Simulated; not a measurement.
# AlAu, mode at q = (0, -0.5, -0.5) of 23.1i cm⁻¹, pattern of space group no. 129: energy from the parent against largest atomic shift, fitted and tested on a withheld row

System: AlAu, mode at q = (0, -0.5, -0.5) of 23.1i cm⁻¹, pattern of space group no. 129, 2 Al and 2 Au in the cell. Cell as run: a = 3.177, b = 4.493, c = 4.493 Å, angles 90.0, 90.0, 90.0°, 4 atoms. From the study “What AlAu (Pm-3m) distorts into”.

Method: DFT PBEsol, scalar-relativistic, plane waves, PAW; PAW set soft_1. Settings shared by all rows: cutoff 420 eV, Methfessel-Paxton occupations, smearing width 0.2 eV. Each path keeps the symmetry of its pattern, so a lower phase may lie along a pattern not tried. Spin-orbit coupling is left out, which can matter for the heavy elements here.

The table, with one value held back:

```csv
largest atomic shift (Å),energy from the parent (meV/atom)
0,0.00
0.04,-0.26
0.08,-0.92
0.14,-2.27
0.22,-3.49
0.32,?
0.45,39.38
```

Q: What energy from the parent should the row at largest atomic shift = 0.32 Å hold? Fit a suitable law to the other rows.

**Law.** Measured from the parent, where it is zero, the energy is expanded in even powers of the amplitude, as for a mode whose two signs are alike. In symbols, E = c2 u² + c4 u⁴ + c6 u⁶, with energy from the parent in meV/atom.

**Fit.** Least squares on 5 rows gives c2 = -146.941, c4 = 1504.46 and c6 = 896.365.

```csv
largest atomic shift (Å),computed,fit,computed − fit
0.04,-0.26,-0.231,-0.029
0.08,-0.92,-0.879,-0.041
0.14,-2.27,-2.295,0.025
0.22,-3.49,-3.486,-0.004
0.45,39.38,39.380,0.000
```

The quadratic term is negative, so the parent is unstable along this mode; the fit's minimum lies at u = 0.216 Å, 3.49 meV/atom down.

**Prediction.** At largest atomic shift = 0.32 Å the law predicts 1.691 meV/atom. The computed value is 2.66 meV/atom, 0.969 above the prediction. The row lies between fitted rows, so this is an interpolation. The miss is 38 times the rms residual of the fit, 0.025.

So the prediction fails: the law follows the fitted rows but not this one.

Measured cost of this study's runs, whether or not they are used above (PBEsol, AlAu, cutoff 420 eV), all on 4 threads of Intel Xeon 6975P-C (Granite Rapids), shared host:

| run | atoms | k-mesh | q-mesh | runs | wall time |
| --- | --- | --- | --- | --- | --- |
| SCF | 2 | 6×6×6 | – | 1 | 0.27 s |
| cell relaxation | 2 | 14×14×14 | – | 1 | 3 s |
| cell relaxation | 2 | 16×16×16 | – | 1 | 2.8 s |
| DFPT phonons | 2 | 16×16×16 | – | 1 | 7.3 s |
| DFPT phonons | 2 | 16×16×16 | 4×4×4 | 3 | 3.5 to 3.6 min each |
| SCF | 2 | 16×16×16 | – | 2 | 0.79 to 0.83 s each |
| SCF | 4 | 14×10×10 | – | 23 | 2 to 5.2 s each |
| cell relaxation | 4 | 14×10×10 | – | 3 | 28 to 62 s each |
| cell relaxation | 4 | 10×14×10 | – | 2 | 9.3 to 9.5 s each |
| DFPT phonons | 4 | 10×14×10 | – | 2 | 38 to 39 s each |
| cell relaxation | 4 | 10×10×14 | – | 1 | 15 s |
| DFPT phonons | 4 | 10×10×14 | – | 1 | 56 s |

[Logs are printed without paths, hosts, clocks, repeated set-up lines and the standing remarks that a program may print on its own settings, such as how far it seeks lower states.]

[Hosts, paths, dates, database ids (printed as entryN), source tags and the programs' standing remarks are cut or masked in the printed files.]
